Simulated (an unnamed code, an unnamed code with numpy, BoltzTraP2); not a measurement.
# BN: deformation potentials from strained cells, part 2 of 2

Wanted: volume and shear deformation potentials of BN, with elastic constants from the same runs. The cell was relaxed beforehand at this level; its volume lies 4.8 % over that of the starting entry.

unnamed code; DFT LDA, scalar-relativistic, plane waves, PAW.

So far. Step 5 (Strained cell: uniform, -0.5 %): The pressure is 3.99 GPa.

## (9) Strained cell: along y, -0.5 %

The same strain reversed: the difference of the two runs gives the linear term.

The cell differs from the one that the last finished run ended in (b 2.498 → 2.479 Å, α 90.1 → 89.9°, γ 119.9 → 120.1°; other edges change by under 0.2 %).

Input file input.yaml:

```yaml
crystal:
  lattice:
    - [2.477213239, 0.0024169729, -0.2377066007]
    - [-1.2293043113, 2.1399202188, 0.2377178878]
    - [-0.9330284809, -0.8929463126, 3.2824564068]
  atoms:
    - { symbol: B, position: [0.9911239995, 0.9914667125, -0.0060232881] }
    - { symbol: "N", position: [0.6570250005, 0.3244172875, 0.9928282881] }
kpoints:
  mp_grid: { grid: [10, 10, 10] }
hamiltonian:
  xc: lda
scf:
  occupations: { method: gaussian, width: 0.01 }
  n_extra_bands: 6
output:
  forces: true
  stress: true
  eigenvalues: true
  eigenstates:
    kpoints:
      - [0.5, 0.5, 0.5]
      - [0.0, 0.5, 0.5]
      - [0.5, 0.0, 0.0]
      - [-0.122787236, -0.438628622, -0.438562135]
      - [-0.438628622, -0.122787236, -2.2007e-05]
      - [-0.307524293, -0.386456849, -0.002569867]
      - [-0.386456849, -0.307524293, -0.303448991]
  write_potential: true
  volumetric_format: npy
relax:
  adjacent_minimum: "off"
  f_tol: 0.002
  max_steps: 30
```

Command:

```bash
$ dft run input.yaml --threads 2 --pin off --max-ram 5120MiB --backend cpu --events-out ev --progress --plain --runs-dir out
```

Numbers of over 12 decimals in the logs are rounded to 6 here.

Output:

```text
[...]
Crystal: 2 atoms, lattice volume = 17.200 Å³
Basis set: ecut = 420 eV, 311 PW (Γ)
Bands: 10, of which v1, the nominal top of the filled ones, is band 4 counted from 1 (3 counted from 0)
Symmetry: 1 space group operations
[...]
k-points: 504 of 1000 (time reversal used)
[...]
-0.107212       0.273938       0.034518
  P = ⅓ Tr σ = 1.9352 GPa (19.352 kbar)
--- Band table (eV; the first three rows and the last of 504) ---
[...]
--- Relaxed structure (4 steps of the walk, 4 accepted, 0 SCFs on fresh bases) ---
  F+E_penalty+E_count = -526.34679371 eV   max|allowed force component| = 8.210e-5 eV/Å
  atoms:
    - { symbol: B, position: [0.991307, 0.991842, -0.00603182] }
    - { symbol: N, position: [0.656842, 0.324042, 0.992837] }
[key lines of the parts left out:]
SCF converged after 2 iterations
Free energy (F): -526.346794 eV
Fermi energy:    6.965508 eV
```

Run time: 15 s. Hardware: 2 threads of Arm Neoverse V2, shared host; peak memory 0.4 GiB; 31 s of CPU time.

From the run's Fermi level; bands 1 to 4 are filled. Levels at the listed points:

| k1 | k2 | k3 | band 2 (eV) | band 3 (eV) | band 4 (eV) | band 5 (eV) | band 6 (eV) | band 7 (eV) |
| --- | --- | --- | --- | --- | --- | --- | --- | --- |
| 0.5 | 0.5 | 0.5 | -10.89 | -6.21 | -3.37 | 1.98 | 8.131 | 12.31 |
| 0 | 0.5 | 0.5 | -10.87 | -6.301 | -3.331 | 2.019 | 7.972 | 12.31 |
| 0.5 | 0 | 0 | -10.89 | -6.211 | -3.369 | 1.983 | 8.13 | 12.31 |
| -0.1228 | -0.4386 | -0.4386 | -10.71 | -7.09 | -3.098 | 2.152 | 9.085 | 11.91 |
| -0.4386 | -0.1228 | 0 | -10.73 | -7.015 | -3.131 | 2.121 | 9.248 | 11.93 |
| -0.3075 | -0.3865 | -0.0026 | -10.19 | -8.885 | -1.973 | 2.732 | 10.13 | 10.92 |
| -0.3865 | -0.3075 | -0.3034 | -10.19 | -8.874 | -1.977 | 2.735 | 10.11 | 10.89 |

## (10) Strained cell: along z, +0.5 %

A stretch along z gives the potentials and stresses for that axis.

The cell differs from the one that the last finished run ended in (b 2.479 → 2.489 Å, c 3.527 → 3.544 Å).

input.yaml: that of step 9 with these lines changed.

```diff
@@ -2,5 +2,5 @@
   lattice:
-    - [2.477213239, 0.0024169729, -0.2377066007]
-    - [-1.2293043113, 2.1399202188, 0.2377178878]
-    - [-0.9330284809, -0.8929463126, 3.2824564068]
+    - [2.477213239, 0.0024291185, -0.2388951337]
+    - [-1.2293043113, 2.1506735867, 0.2389064772]
+    - [-0.9330284809, -0.89743348, 3.2988686888]
   atoms:
```

Output:

```text
[...]
Crystal: 2 atoms, lattice volume = 17.373 Å³
Basis set: ecut = 420 eV, 323 PW (Γ)
Bands: 10, of which v1, the nominal top of the filled ones, is band 4 counted from 1 (3 counted from 0)
Symmetry: 2 space group operations
[...]
k-points: 282 of 1000 (time reversal used)
[...]
-0.003882       0.002251      -0.132781
  P = ⅓ Tr σ = -0.0691 GPa (-0.691 kbar)
--- Band table (eV; the first three rows and the last of 282) ---
[...]
--- Relaxed structure (2 steps of the walk, 2 accepted, 0 SCFs on fresh bases) ---
  F+E_penalty+E_count = -526.34807270 eV   max|allowed force component| = 5.174e-4 eV/Å
  atoms:
    - { symbol: B, position: [0.991097, 0.991454, -0.00606261] }
    - { symbol: N, position: [0.657052, 0.324430, 0.992868] }
[key lines of the parts left out:]
SCF converged after 2 iterations
Free energy (F): -526.348073 eV
Fermi energy:    6.867684 eV
```

Elapsed: 5 s, on 2 threads; peak memory 0.35 GiB.

From the run's Fermi level; bands 1 to 4 are filled. Levels at the listed points:

| k1 | k2 | k3 | band 2 (eV) | band 3 (eV) | band 4 (eV) | band 5 (eV) | band 6 (eV) | band 7 (eV) |
| --- | --- | --- | --- | --- | --- | --- | --- | --- |
| 0.5 | 0.5 | 0.5 | -10.86 | -6.23 | -3.342 | 1.992 | 7.998 | 12.22 |
| 0 | 0.5 | 0.5 | -10.86 | -6.231 | -3.344 | 1.988 | 7.997 | 12.23 |
| 0.5 | 0 | 0 | -10.86 | -6.231 | -3.344 | 1.988 | 7.997 | 12.23 |
| -0.1228 | -0.4386 | -0.4386 | -10.7 | -7.029 | -3.11 | 2.122 | 9.112 | 11.85 |
| -0.4386 | -0.1228 | 0 | -10.7 | -7.029 | -3.11 | 2.122 | 9.112 | 11.85 |
| -0.3075 | -0.3865 | -0.0026 | -10.15 | -8.873 | -1.98 | 2.709 | 10.08 | 10.85 |
| -0.3865 | -0.3075 | -0.3034 | -10.15 | -8.873 | -1.98 | 2.709 | 10.08 | 10.85 |

## (11) Strained cell: along z, -0.5 %

The same strain reversed: the difference of the two runs gives the linear term.

The cell differs from the one that the last finished run ended in (c 3.544 → 3.513 Å).

input.yaml: that of step 10 with these lines changed.

```diff
@@ -2,5 +2,5 @@
   lattice:
-    - [2.477213239, 0.0024291185, -0.2388951337]
-    - [-1.2293043113, 2.1506735867, 0.2389064772]
-    - [-0.9330284809, -0.89743348, 3.2988686888]
+    - [2.477213239, 0.0024291185, -0.2365180677]
+    - [-1.2293043113, 2.1506735867, 0.2365292983]
+    - [-0.9330284809, -0.89743348, 3.2660441247]
   atoms:
```

Output:

```text
[...]
Crystal: 2 atoms, lattice volume = 17.200 Å³
Basis set: ecut = 420 eV, 311 PW (Γ)
Bands: 10, of which v1, the nominal top of the filled ones, is band 4 counted from 1 (3 counted from 0)
Symmetry: 2 space group operations
[...]
k-points: 282 of 1000 (time reversal used)
[...]
0.000752      -0.000436       0.155124
  P = ⅓ Tr σ = 0.0774 GPa (0.774 kbar)
--- Band table (eV; the first three rows and the last of 282) ---
[...]
--- Relaxed structure (2 steps of the walk, 2 accepted, 0 SCFs on fresh bases) ---
  F+E_penalty+E_count = -526.34798741 eV   max|allowed force component| = 4.649e-4 eV/Å
  atoms:
    - { symbol: B, position: [0.991152, 0.991479, -0.00598316] }
    - { symbol: N, position: [0.656997, 0.324405, 0.992788] }
[key lines of the parts left out:]
SCF converged after 2 iterations
Free energy (F): -526.347987 eV
Fermi energy:    6.968210 eV
```

The job ended after 4.5 s (2 threads; peak memory 0.34 GiB).

From the run's Fermi level; bands 1 to 4 are filled. Levels at the listed points:

| k1 | k2 | k3 | band 2 (eV) | band 3 (eV) | band 4 (eV) | band 5 (eV) | band 6 (eV) | band 7 (eV) |
| --- | --- | --- | --- | --- | --- | --- | --- | --- |
| 0.5 | 0.5 | 0.5 | -10.84 | -6.226 | -3.358 | 1.97 | 7.999 | 12.33 |
| 0 | 0.5 | 0.5 | -10.85 | -6.224 | -3.352 | 1.98 | 7.999 | 12.32 |
| 0.5 | 0 | 0 | -10.85 | -6.224 | -3.352 | 1.98 | 7.999 | 12.32 |
| -0.1228 | -0.4386 | -0.4386 | -10.69 | -7.023 | -3.117 | 2.117 | 9.115 | 11.93 |
| -0.4386 | -0.1228 | 0 | -10.69 | -7.023 | -3.117 | 2.117 | 9.115 | 11.93 |
| -0.3075 | -0.3865 | -0.0026 | -10.15 | -8.862 | -1.964 | 2.723 | 10.1 | 10.91 |
| -0.3865 | -0.3075 | -0.3034 | -10.15 | -8.862 | -1.964 | 2.723 | 10.1 | 10.91 |

## (12) Deformation potentials

Levels of different cells share no zero. Differences between bands need none; single edges are taken against the potential at the nuclei.

This step: DFT LDA, scalar-relativistic, plane waves, PAW (unnamed code with numpy post-processing).

This step gave:

- conduction volume potential: 2.56 eV, from the electrostatic potential at the nuclei
- valence volume potential: 3.442 eV, from the electrostatic potential at the nuclei
- longitudinal constants: 909.8, 919.8, 28.8 GPa, along x, y and z of the run's Cartesian frame, ions relaxed
- modulus for uniform scaling (Voigt): 258.7 GPa
- volume deformation potential of the gap: -0.882 eV, dE_gap/dlnV

Central differences at +-0.005; hydro per unit volume strain; mean over a degenerate set; potential at the nuclei: smooth potential under a Gaussian of 0.2 Å, mean over atoms; neither reference gives absolute potentials. Deformation, by row:

| strain | band | point | kx (Å⁻¹) | ky (Å⁻¹) | kz (Å⁻¹) | dE/d(strain), from the electrostatic potential at the nuclei (eV) | the same from the deepest semicore band (eV) | lowest branch less the mean (eV) | highest branch less the mean (eV) |
| --- | --- | --- | --- | --- | --- | --- | --- | --- | --- |
| hydro | conduction | Y_2 | -1.191 | 0.691 | 0.807 | 2.56 | - | - | - |
| hydro | conduction | L_2 | 0.056 | -1.491 | 0.565 | 2.556 | - | - | - |
| hydro | conduction | (0.12,-0.56,0.44) | -0.364 | 1.491 | -0.535 | 2.283 | - | - | - |
| hydro | valence | (0.31,-0.61,0) | -0.768 | 1.338 | 0.143 | 3.442 | - | - | - |
| xx | conduction | Y_2 | -1.191 | 0.691 | 0.807 | -0.758 | - | - | - |
| xx | conduction | L_2 | 0.056 | -1.491 | 0.565 | 7.82 | - | - | - |
| xx | conduction | L_2 | -1.322 | -0.693 | -0.565 | 0.699 | - | - | - |
| xx | conduction | (0.12,-0.56,0.44) | -0.364 | 1.491 | -0.535 | 6.801 | - | - | - |
| xx | conduction | (0.12,-0.56,0.44) | 1.475 | 0.425 | 0.535 | 0.781 | - | - | - |
| xx | valence | (0.31,-0.61,0) | -0.768 | 1.338 | 0.143 | 5.71 | - | - | - |
| xx | valence | (0.31,-0.61,0) | 1.542 | -0.001 | -0.143 | 4.878 | - | - | - |
| yy | conduction | Y_2 | -1.191 | 0.691 | 0.807 | 4.978 | - | - | - |
| yy | conduction | L_2 | 0.056 | -1.491 | 0.565 | -2.164 | - | - | - |
| yy | conduction | L_2 | -1.322 | -0.693 | -0.565 | 4.957 | - | - | - |
| yy | conduction | (0.12,-0.56,0.44) | -0.364 | 1.491 | -0.535 | -1.699 | - | - | - |
| yy | conduction | (0.12,-0.56,0.44) | 1.475 | 0.425 | 0.535 | 4.317 | - | - | - |
| yy | valence | (0.31,-0.61,0) | -0.768 | 1.338 | 0.143 | 5.044 | - | - | - |
| yy | valence | (0.31,-0.61,0) | 1.542 | -0.001 | -0.143 | 5.87 | - | - | - |
| zz | conduction | Y_2 | -1.191 | 0.691 | 0.807 | 3.4 | - | - | - |
| zz | conduction | L_2 | 0.056 | -1.491 | 0.565 | 1.927 | - | - | - |
| zz | conduction | (0.12,-0.56,0.44) | -0.364 | 1.491 | -0.535 | 1.666 | - | - | - |
| zz | valence | (0.31,-0.61,0) | -0.768 | 1.338 | 0.143 | -0.426 | - | - | - |

One per cent more volume, by uniform scaling, moves the gap of 3.95 eV by -9 meV.

## (13) What came out

```
conduction volume potential             : 2.56 eV, from the electrostatic potential at the nuclei
valence volume potential                : 3.442 eV, from the electrostatic potential at the nuclei
longitudinal constants                  : 909.8, 919.8, 28.8 GPa, along x, y and z of the run's Cartesian frame, ions relaxed
modulus for uniform scaling (Voigt)     : 258.7 GPa
volume deformation potential of the gap : -0.882 eV, dE_gap/dlnV
```

What this shows: The gap changes by -0.88 eV per unit of uniform volume strain; no pressure coefficient is given, since the simple scheme used here fails for monoclinic and triclinic cells, for very soft cells and where levels near the edge can cross. Uniform shrinking of the cell opens the gap. Differences between bands need no reference. Shifts of a single edge depend on the reference, and the one used here is not absolute. A valley off the symmetry points is so flat that its masses mean little at room temperature. Heavy hole masses rest on level differences of a few meV, which the changing plane-wave count disturbs at this cutoff; they can be off by a quarter. The relaxation ended in space group R3m.

[Launcher and loader lines and one remark on files are left out of these logs.]

[Logs are printed without paths, hosts, clocks, repeated set-up lines and the standing remarks that a program may print on its own settings, such as how far it seeks lower states.]

[Hosts, paths, dates, database ids (printed as entryN), source tags and the programs' standing remarks are cut or masked in the printed files.]
